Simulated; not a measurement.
**BaS (Fm-3m): phonons and vibrational spectra**

The structure is cubic, space group Fm-3m (No. 225). Conventional cell: a = 6.272 Å, b = 6.272 Å, c = 6.272 Å, α = 90.00°, β = 90.00°, γ = 90.00°. Nearest to Ba lie 6 S at 3.14 Å. Nearest to S lie 6 Ba at 3.14 Å. Farther neighbours and most contacts between anions are not listed.

```
method                                                  : DFT LDA, scalar-relativistic, plane waves, PAW; PAW set soft_1
program                                                 : unnamed code
settings of one run                                     : cutoff 420 eV, 8×8×8 k-mesh, 4×4×4 q-mesh, fixed occupations, PAW set soft 1
cost                                                    : 4 runs, 97 s in all on 4 threads of AMD EPYC 9R14 (Zen 4), shared host (the runs of this entry)
notes                                                   : Spin-orbit coupling is left out, which can matter for the heavy elements here. The PAW files were made for PBE and serve the other functionals too. With the macroscopic field of the longitudinal modes the top of the zone-centre spectrum lies at 254 cm⁻¹, against 151 cm⁻¹ without it. These are harmonic frequencies at zero temperature: anharmonic shifts, linewidths and thermal expansion are left out.
space group after relaxation (within 0.01 Å)            : Fm-3m
volume per atom                                         : 30.8 Å³
gap on the k-mesh                                       : 1.92 eV
highest optical mode at the zone centre (no LO-TO term) : 151 cm⁻¹
top of the zone-centre spectrum with the field          : 254 cm⁻¹
lowest optical zone-centre mode                         : 151 cm⁻¹
mean high-frequency dielectric constant                 : 5.13
mean static dielectric constant                         : 14.4
largest Born charge (third of the trace)                : 2.63 e
lowest mode on the q mesh (acoustic modes at Γ apart)   : 45.4 cm⁻¹
highest frequency on the path or at a solved wavevector : 254 cm⁻¹
zero-point energy per atom                              : 24.8 meV
heat capacity at 300 K                                  : 24.0 J/(mol atoms K)
vibrational entropy at 300 K                            : 39.0 J/(mol atoms K)
Debye temperature (second moment)                       : 268 K
imaginary modes on the 4×4×4 q mesh                     : none
```

The structure is a minimum as far as tested: no mode is imaginary at the 8 irreducible wavevectors of the 4×4×4 mesh, and the softest away from the acoustic zeros lies at 45 cm⁻¹. Without the field, the optical modes at Γ form one degenerate level at 151 cm⁻¹.

[Logs are printed without paths, hosts, clocks, repeated set-up lines and the standing remarks that a program may print on its own settings, such as how far it seeks lower states.]

[Hosts, paths, dates, database ids (printed as entryN), source tags and the programs' standing remarks are cut or masked in the printed files.]
